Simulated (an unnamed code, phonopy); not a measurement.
## Grüneisen parameters and expansion of Li (Lithium, Im-3m)

Which modes of Lithium drive its thermal expansion?

Calculated with the unnamed code; DFT PBE, scalar-relativistic, plane waves, PAW.

Report form: the programs' logs are mostly left out.

### Step 1. The starting structure

It takes space group Im-3m (No. 229, cubic). Conventional cell: a = 3.509 Å, b = 3.509 Å, c = 3.509 Å, α = 90.00°, β = 90.00°, γ = 90.00°. Nearest to Li lie 8 Li at 3.04 Å.

### Step 2. Probe on a coarse mesh

Before spending time, one coarse run tells the gap and the pressure of the starting cell.

Input file input.yaml:

```yaml
crystal:
  lattice:
    - [-1.75465, 1.75465, 1.75465]
    - [1.75465, -1.75465, 1.75465]
    - [1.75465, 1.75465, -1.75465]
  atoms:
    - { symbol: Li, position: [0.0, 0.0, 0.0] }
kpoints:
  mp_grid: { grid: [8, 8, 8] }
hamiltonian:
  xc: pbe
scf:
  occupations: { method: gaussian, width: 0.1 }
output:
  forces: true
  stress: true
  eigenvalues: true
```

On the command line:

```console
> dft run input.yaml --threads 4 --pin off --max-ram 8192MiB --backend cpu --events-out ev --progress --plain --runs-dir out
```

The job ended after 0.21 s (4 threads of Arm Neoverse V2, shared host; peak memory 0.23 GiB; 0.45 s of CPU time).

Numbers from this step:

```yaml
pressure: -0.7610 GPa
volume_per_atom: 21.61 Å³
gap_on_the_k_mesh: 0 eV
```

The start is under -0.76 GPa at this level and looks like a metal on this mesh.

### Step 3. Relaxation

Phonons are second derivatives about a minimum, so cell and atoms are relaxed first, inside the symmetry of the start.

input.yaml, the sections that differ from step 2:

```yaml
kpoints:
  mp_grid: { grid: [16, 16, 16] }
relax:
  adjacent_minimum: "off"
  f_tol: 0.005
  max_steps: 80
  cell: { stress_tol: 0.05 }
# crystal, hamiltonian, scf, output: as in step 2
```

Run time: 1.4 s. Hardware: 4 threads; peak memory 0.27 GiB.

The steps of the relaxation:

| step | energy less that of the first step (eV) | largest force component (eV/Å) | pressure (GPa) | volume (Å³) |
| --- | --- | --- | --- | --- |
| 1 | 0.0000 | 0.0000 | -0.80 | 21.61 |
| 2 | -0.0024 | 0.0000 | -0.48 | 21.03 |
| 3 | -0.0035 | 0.0000 | 0.04 | 20.21 |
| 4* | -0.0035 | 0.0000 | 0.04 | 20.21 |

Relaxation steps marked * repeat the geometry before them on a plane-wave basis chosen anew for their cell, so energy and pressure can jump there.

| conventional cell, symmetrised | before | after | change |
| --- | --- | --- | --- |
| a (Å) | 3.509 | 3.432 | -2.2 % |
| b (Å) | 3.509 | 3.432 | -2.2 % |
| c (Å) | 3.509 | 3.432 | -2.2 % |
| volume (Å³/atom) | 21.61 | 20.21 | -6.5 % |

Final coordinates:

```
Li
1.0
    -1.71581    1.71581    1.71581
     1.71581   -1.71581    1.71581
     1.71581    1.71581   -1.71581
Li
1
Cartesian
  0.0000 0.0000 0.0000
```

Numbers from this step:

```yaml
pressure: 0.04199 GPa
volume_per_atom: 20.21 Å³
```

The relaxation ends with a pressure of 0.04 GPa.

### Step 4. Tight relaxation

The relaxation is repeated with tighter thresholds on force and stress, since phonons are sensitive to what is left; a change of mesh or smearing in the input moves the cell too.

input.yaml, the sections that differ from step 3:

```yaml
crystal:
  lattice:
    - [-1.7158075335, 1.7158075335, 1.7158075335]
    - [1.7158075335, -1.7158075335, 1.7158075335]
    - [1.7158075335, 1.7158075335, -1.7158075335]
  atoms:
    - { symbol: Li, position: [0.0, 0.0, 0.0] }
scf:
  occupations: { method: methfessel_paxton, width: 0.15 }
relax:
  adjacent_minimum: "off"
  f_tol: 0.001
  max_steps: 60
  cell: { stress_tol: 0.01 }
# kpoints, hamiltonian, output: as in step 3
```

The job ended after 1.4 s (4 threads; peak memory 0.27 GiB; 4.5 s of CPU time).

Little changed from the start: no atom moved by 0.005 Å and no cell edge by 0.1 %.

Numbers from this step:

```
pressure        : -3.67e-4 GPa
volume per atom : 20.27 Å³
```

The residual pressure is -3.7e-4 GPa, small enough for phonons.

### Step 5. Lattice dynamics at this volume, V/V0 1

The same q-mesh and k-mesh are kept at every volume, so that much of their error can cancel in the differences.

Input file input.yaml:

```yaml
crystal:
  lattice:
    - [-1.7175206865, 1.7175206865, 1.7175206865]
    - [1.7175206865, -1.7175206865, 1.7175206865]
    - [1.7175206865, 1.7175206865, -1.7175206865]
  atoms:
    - { symbol: Li, position: [0.0, 0.0, 0.0] }
kpoints:
  mp_grid: { grid: [16, 16, 16] }
hamiltonian:
  xc: pbe
scf:
  occupations: { method: methfessel_paxton, width: 0.15 }
output:
  eigenvalues: true
phonons:
  method: dfpt
  qmesh: [4, 4, 4]
  temperatures: { t_max: 1000, t_step: 50 }
  qpath:
    path:
      - [[0.0, 0.0, 0.0], [0.5, -0.5, 0.5], [0.0, 0.0, 0.5], [0.0, 0.0, 0.0], [0.25, 0.25, 0.25], [0.5, -0.5, 0.5]]
      - [[0.25, 0.25, 0.25], [0.0, 0.0, 0.5]]
    npoints: 10
```

Elapsed: 23 s, on 4 threads; peak memory 1.1 GiB.

This step gave:

```yaml
gamma_frequencies: 0, 0, 0 cm⁻¹ (negative: imaginary)
lowest_frequency_on_the_path: -14.73 cm⁻¹
highest_frequency: 330.8 cm⁻¹
```

No LO-TO term. The phonon branches at the labelled points (cm⁻¹):

| point | branch 1 | branch 2 | branch 3 |
| --- | --- | --- | --- |
| Γ | 0 | 0 | 0 |
| halfway | 212 | 225 | 225 |
| H | 331 | 331 | 331 |
| halfway | 216 | 282 | 312 |
| N | 40 | 184 | 318 |
| halfway | 33 | 134 | 226 |
| Γ | 0 | 0 | 0 |
| halfway | 143 | 143 | 257 |
| P | 262 | 262 | 262 |
| halfway | 165 | 304 | 304 |
| H | 331 | 331 | 331 |
| jump to P | 262 | 262 | 262 |
| halfway | 162 | 234 | 315 |
| N | 40 | 184 | 318 |

Tetrahedra on 28 28 28, mean over bins of 5 cm⁻¹. The phonon density of states by wavenumber; read off at these points:

wavenumber (cm⁻¹), phonon density of states (1/cm⁻¹/cell) and a bar:
```
      -18     0.0000 
       -8     0.0001 
        2     0.0002 
       12     0.0003 
       22     0.0008 #
       28     0.0010 #
       38     0.0014 #
       48     0.0027 ##
       58     0.0038 ###
       68     0.0045 ####
       78     0.0052 #####
       88     0.0061 #####
       98     0.0070 ######
      108     0.0081 #######
      112     0.0087 #######
      122     0.0100 #########
      132     0.0112 ##########
      142     0.0092 ########
      152     0.0085 #######
      162     0.0083 #######
      172     0.0086 #######
      182     0.0098 ########
      192     0.0106 #########
      202     0.0105 #########
      208     0.0105 #########
      218     0.0105 #########
      228     0.0106 #########
      238     0.0109 #########
      248     0.0111 ##########
      258     0.0116 ##########
      268     0.0115 ##########
      278     0.0122 ###########
      288     0.0140 ############
      292     0.0158 ##############
      302     0.0255 ######################
      308     0.0348 ##############################
      312     0.0328 ############################
      322     0.0033 ###
      332     0.0001
```

The modes, Li has structure finer than the step of the table below, so its rows give means over 10 cm⁻¹, whole bins alone (the curve runs from -24.5 to 350 cm⁻¹). Peaks (cm⁻¹: height): 81.4: 0.00918, 128.5: 0.0127, 149.7: 0.0121, 201.5: 0.0118, 220.3: 0.0127, 265.0: 0.0142, 309.7: 0.0344.

Phonopy on the run's constants, 21x21x21 mesh, Gaussian sigma 2.7 cm⁻¹. The modes, Li by wavenumber; means over each step:

| wavenumber (cm⁻¹) | modes, Li (1/cm⁻¹/cell) |
| --- | --- |
| -10 | 2.9e-4 |
| 0 | 4.2e-5 |
| 10 | 9.0e-5 |
| 20 | 6.8e-4 |
| 30 | 0.00108 |
| 40 | 0.00215 |
| 50 | 0.00257 |
| 60 | 0.00500 |
| 70 | 0.00295 |
| 80 | 0.00734 |
| 90 | 0.00487 |
| 100 | 0.00837 |
| 110 | 0.00775 |
| 120 | 0.00936 |
| 130 | 0.0117 |
| 140 | 0.00841 |
| 150 | 0.0101 |
| 160 | 0.00735 |
| 170 | 0.00945 |
| 180 | 0.00848 |
| 190 | 0.0107 |
| 200 | 0.0114 |
| 210 | 0.00895 |
| 220 | 0.0119 |
| 230 | 0.0102 |
| 240 | 0.0109 |
| 250 | 0.0114 |
| 260 | 0.0113 |
| 270 | 0.0115 |
| 280 | 0.0131 |
| 290 | 0.0147 |
| 300 | 0.0228 |
| 310 | 0.0314 |
| 320 | 0.0106 |
| 330 | 0.00109 |
| 340 | 1.0e-5 |

No mode is imaginary beyond numerical noise at the solved wavevectors.

### Step 6. A cell at another volume, V/V0 1.015

Symmetry fixes every atom, so a single point at the scaled cell gives the energy and pressure of this member.

input.yaml, the sections that differ from step 5:

```yaml
crystal:
  lattice:
    - [-1.7260657062, 1.7260657062, 1.7260657062]
    - [1.7260657062, -1.7260657062, 1.7260657062]
    - [1.7260657062, 1.7260657062, -1.7260657062]
  atoms:
    - { symbol: Li, position: [0.0, 0.0, 0.0] }
output:
  forces: true
  stress: true
  eigenvalues: true
# kpoints, hamiltonian, scf: as in step 5
# phonons: removed
```

Run time: 0.33 s. Hardware: 4 threads; peak memory 0.26 GiB; 0.94 s of CPU time.

This step gave:

| Item | Value |
| --- | --- |
| pressure | -0.2026 GPa |
| volume per atom | 20.57 Å³ |

The run ends at a pressure of -0.20 GPa.

### Step 7. Phonons, V/V0 1.015

Phonons at this volume give one point of F(V, T); meshes stay fixed along the series.

input.yaml, the sections that differ from step 6:

```yaml
output:
  eigenvalues: true
phonons:
  method: dfpt
  qmesh: [4, 4, 4]
  temperatures: { t_max: 1000, t_step: 50 }
  qpath:
    path:
      - [[0.0, 0.0, 0.0], [0.5, -0.5, 0.5], [0.0, 0.0, 0.5], [0.0, 0.0, 0.0], [0.25, 0.25, 0.25], [0.5, -0.5, 0.5]]
      - [[0.25, 0.25, 0.25], [0.0, 0.0, 0.5]]
    npoints: 10
# crystal, kpoints, hamiltonian, scf: as in step 6
```

Elapsed: 23 s, on 4 threads; peak memory 1.1 GiB.

No mode is imaginary beyond numerical noise at the solved wavevectors.

### Step 8. A cell at another volume, V/V0 0.985

input.yaml, the sections that differ from step 7:

```yaml
crystal:
  lattice:
    - [-1.7088897836, 1.7088897836, 1.7088897836]
    - [1.7088897836, -1.7088897836, 1.7088897836]
    - [1.7088897836, 1.7088897836, -1.7088897836]
  atoms:
    - { symbol: Li, position: [0.0, 0.0, 0.0] }
output:
  forces: true
  stress: true
  eigenvalues: true
# kpoints, hamiltonian, scf: as in step 7
# phonons: removed
```

The job ended after 0.33 s (4 threads; peak memory 0.26 GiB; 0.92 s of CPU time).

The run ends at a pressure of 0.22 GPa.

### Step 9. Phonons, V/V0 0.985

input.yaml, the sections that differ from step 8:

```yaml
output:
  eigenvalues: true
phonons:
  method: dfpt
  qmesh: [4, 4, 4]
  temperatures: { t_max: 1000, t_step: 50 }
  qpath:
    path:
      - [[0.0, 0.0, 0.0], [0.5, -0.5, 0.5], [0.0, 0.0, 0.5], [0.0, 0.0, 0.0], [0.25, 0.25, 0.25], [0.5, -0.5, 0.5]]
      - [[0.25, 0.25, 0.25], [0.0, 0.0, 0.5]]
    npoints: 10
# crystal, kpoints, hamiltonian, scf: as in step 8
```

The job ended after 22 s (4 threads; peak memory 1.1 GiB).

No mode is imaginary beyond numerical noise at the solved wavevectors.

### Step 10. Single point at a scaled cell, V/V0 1.03

input.yaml, the sections that differ from step 9:

```yaml
crystal:
  lattice:
    - [-1.7345269478, 1.7345269478, 1.7345269478]
    - [1.7345269478, -1.7345269478, 1.7345269478]
    - [1.7345269478, 1.7345269478, -1.7345269478]
  atoms:
    - { symbol: Li, position: [0.0, 0.0, 0.0] }
output:
  forces: true
  stress: true
  eigenvalues: true
# kpoints, hamiltonian, scf: as in step 9
# phonons: removed
```

Run time: 0.34 s. Hardware: 4 threads; peak memory 0.26 GiB; 0.96 s of CPU time.

The run ends at a pressure of -0.39 GPa.

### Step 11. Phonons, V/V0 1.03

input.yaml, the sections that differ from step 10:

```yaml
output:
  eigenvalues: true
phonons:
  method: dfpt
  qmesh: [4, 4, 4]
  temperatures: { t_max: 1000, t_step: 50 }
  qpath:
    path:
      - [[0.0, 0.0, 0.0], [0.5, -0.5, 0.5], [0.0, 0.0, 0.5], [0.0, 0.0, 0.0], [0.25, 0.25, 0.25], [0.5, -0.5, 0.5]]
      - [[0.25, 0.25, 0.25], [0.0, 0.0, 0.5]]
    npoints: 10
# crystal, kpoints, hamiltonian, scf: as in step 10
```

The job ended after 25 s (4 threads; peak memory 1.1 GiB).

No mode is imaginary beyond numerical noise at the solved wavevectors.

### Step 12. A cell at another volume, V/V0 0.97

input.yaml, the sections that differ from step 11:

```yaml
crystal:
  lattice:
    - [-1.7001708065, 1.7001708065, 1.7001708065]
    - [1.7001708065, -1.7001708065, 1.7001708065]
    - [1.7001708065, 1.7001708065, -1.7001708065]
  atoms:
    - { symbol: Li, position: [0.0, 0.0, 0.0] }
output:
  forces: true
  stress: true
  eigenvalues: true
# kpoints, hamiltonian, scf: as in step 11
# phonons: removed
```

It took 0.31 s on 4 threads; peak memory 0.26 GiB; 0.87 s of CPU time.

The run ends at a pressure of 0.45 GPa.

### Step 13. Lattice dynamics at this volume, V/V0 0.97

input.yaml, the sections that differ from step 12:

```yaml
output:
  eigenvalues: true
phonons:
  method: dfpt
  qmesh: [4, 4, 4]
  temperatures: { t_max: 1000, t_step: 50 }
  qpath:
    path:
      - [[0.0, 0.0, 0.0], [0.5, -0.5, 0.5], [0.0, 0.0, 0.5], [0.0, 0.0, 0.0], [0.25, 0.25, 0.25], [0.5, -0.5, 0.5]]
      - [[0.25, 0.25, 0.25], [0.0, 0.0, 0.5]]
    npoints: 10
# crystal, kpoints, hamiltonian, scf: as in step 12
```

Wall time 21 s (4 threads); peak memory 1.1 GiB.

No LO-TO term. Phonon branches along the path, in cm⁻¹:

| point | branch 1 | branch 2 | branch 3 |
| --- | --- | --- | --- |
| Γ | 0 | 0 | 0 |
| halfway | 221 | 229 | 229 |
| H | 340 | 340 | 340 |
| halfway | 222 | 289 | 323 |
| N | 37 | 184 | 331 |
| halfway | 31 | 135 | 234 |
| Γ | 0 | 0 | 0 |
| halfway | 147 | 147 | 265 |
| P | 272 | 272 | 272 |
| halfway | 168 | 314 | 314 |
| H | 340 | 340 | 340 |
| jump to P | 272 | 272 | 272 |
| halfway | 167 | 240 | 327 |
| N | 37 | 184 | 331 |

No mode is imaginary beyond numerical noise at the solved wavevectors.

### Step 14. Single point at a scaled cell, V/V0 1.05

input.yaml, the sections that differ from step 13:

```yaml
crystal:
  lattice:
    - [-1.7456817685, 1.7456817685, 1.7456817685]
    - [1.7456817685, -1.7456817685, 1.7456817685]
    - [1.7456817685, 1.7456817685, -1.7456817685]
  atoms:
    - { symbol: Li, position: [0.0, 0.0, 0.0] }
output:
  forces: true
  stress: true
  eigenvalues: true
# kpoints, hamiltonian, scf: as in step 13
# phonons: removed
```

It took 0.33 s on 4 threads; peak memory 0.26 GiB.

The run ends at a pressure of -0.63 GPa.

### Step 15. Phonons, V/V0 1.05

input.yaml, the sections that differ from step 14:

```yaml
output:
  eigenvalues: true
phonons:
  method: dfpt
  qmesh: [4, 4, 4]
  temperatures: { t_max: 1000, t_step: 50 }
  qpath:
    path:
      - [[0.0, 0.0, 0.0], [0.5, -0.5, 0.5], [0.0, 0.0, 0.5], [0.0, 0.0, 0.0], [0.25, 0.25, 0.25], [0.5, -0.5, 0.5]]
      - [[0.25, 0.25, 0.25], [0.0, 0.0, 0.5]]
    npoints: 10
# crystal, kpoints, hamiltonian, scf: as in step 14
```

Wall time 25 s (4 threads); peak memory 1.1 GiB.

No mode is imaginary beyond numerical noise at the solved wavevectors.

### Step 16. How the modes move with volume

This step: DFT PBE, scalar-relativistic, plane waves, PAW (phonopy 4.10.0).

Volume series, by row:

| V/V0 | V (Å³/atom) | pressure (GPa) | E - E0 (meV/atom) | gap (eV) | zero-point energy (meV/atom) | lowest on the path (cm⁻¹) | highest at Gamma without the LO-TO term (cm⁻¹) |
| --- | --- | --- | --- | --- | --- | --- | --- |
| 0.97 | 19.66 | 0.446 | 0.83 | 0 | - | -15.9 | - |
| 0.985 | 19.96 | 0.215 | 0.203 | 0 | - | -15.3 | - |
| 1 | 20.27 | 0 | 0 | 0 | - | -14.73 | - |
| 1.015 | 20.57 | -0.203 | 0.193 | 0 | - | -14.2 | - |
| 1.03 | 20.87 | -0.392 | 0.757 | 0 | - | -13.69 | - |
| 1.05 | 21.28 | -0.627 | 2.047 | 0 | - | -13.06 | - |

### Step 17. Free-energy fit

Energy (each curve on its own zero) against volume; values in meV/atom:

| volume (Å³/atom) | static | F at 0 K | F at 300 K | F at 500 K |
| --- | --- | --- | --- | --- |
| 19.658 | 0.83 | 2.26 | 3.57 | 5.1 |
| 19.962 | 0.2 | 1.06 | 1.88 | 2.82 |
| 20.266 | 0 | 0.29 | 0.61 | 0.96 |
| 20.570 | 0.19 | -0.07 | -0.27 | -0.51 |
| 20.874 | 0.76 | -0.05 | -0.78 | -1.62 |
| 21.279 | 2.05 | 0.53 | -0.99 | -2.72 |

Phonopy-qha, vinet fit of F(V) at each temperature; no electronic free energy. Qha vinet, by row:

| T (K) | fitted volume (Å³/atom) | alpha_V (1e-6/K) | B_T (GPa) | C_P (J/mol-atom/K) | Grueneisen |
| --- | --- | --- | --- | --- | --- |
| 75 | 20.72 | 36.86 | 13.03 | 8.734 | 0.6784 |
| 100 | 20.75 | 58.84 | 12.85 | 12.66 | 0.7446 |
| 125 | 20.78 | 78.21 | 12.64 | 15.72 | 0.7908 |
| 150 | 20.83 | 94.29 | 12.39 | 17.98 | 0.8236 |
| 175 | 20.88 | 107.9 | 12.1 | 19.65 | 0.8491 |
| 200 | 20.94 | 119.9 | 11.79 | 20.9 | 0.8709 |
| 225 | 21.01 | 131.1 | 11.45 | 21.88 | 0.8911 |

Volume expansion coefficient, phonopy-qha, Vinet against temperature:

| temperature (K) | volume expansion coefficient, phonopy-qha, Vinet (1e-6/K) |
| --- | --- |
| 75.0 | 36.9 |
| 100.0 | 58.8 |
| 125.0 | 78.2 |
| 150.0 | 94.3 |
| 175.0 | 108 |
| 200.0 | 120 |
| 225.0 | 131 |

### Step 18. What came out

- lowest frequency over the volumes: -15.9 cm⁻¹

**Reading.** The table stops at 225 K because beyond it the fitted volume comes within 1 % of the largest computed cell, where the fit loses its support. The fit leaves out the electrons' free energy, which adds to C_P and to the expansion of a metal at high temperature. A branch is close to or past zero at one of the three central volumes, so mode Grüneisen parameters diverge there and are not given.

[Logs are printed without paths, hosts, clocks, repeated set-up lines and the standing remarks that a program may print on its own settings, such as how far it seeks lower states.]

[Hosts, paths, dates, database ids (printed as entryN), source tags and the programs' standing remarks are cut or masked in the printed files.]

[A step with changed settings may run another functional than the one named; its input shows which.]

[Pressures of single members of a volume series are the stress at the run's cutoff; with an incomplete basis they can lie off −dE/dV of the same runs, and they are not shown converged.]
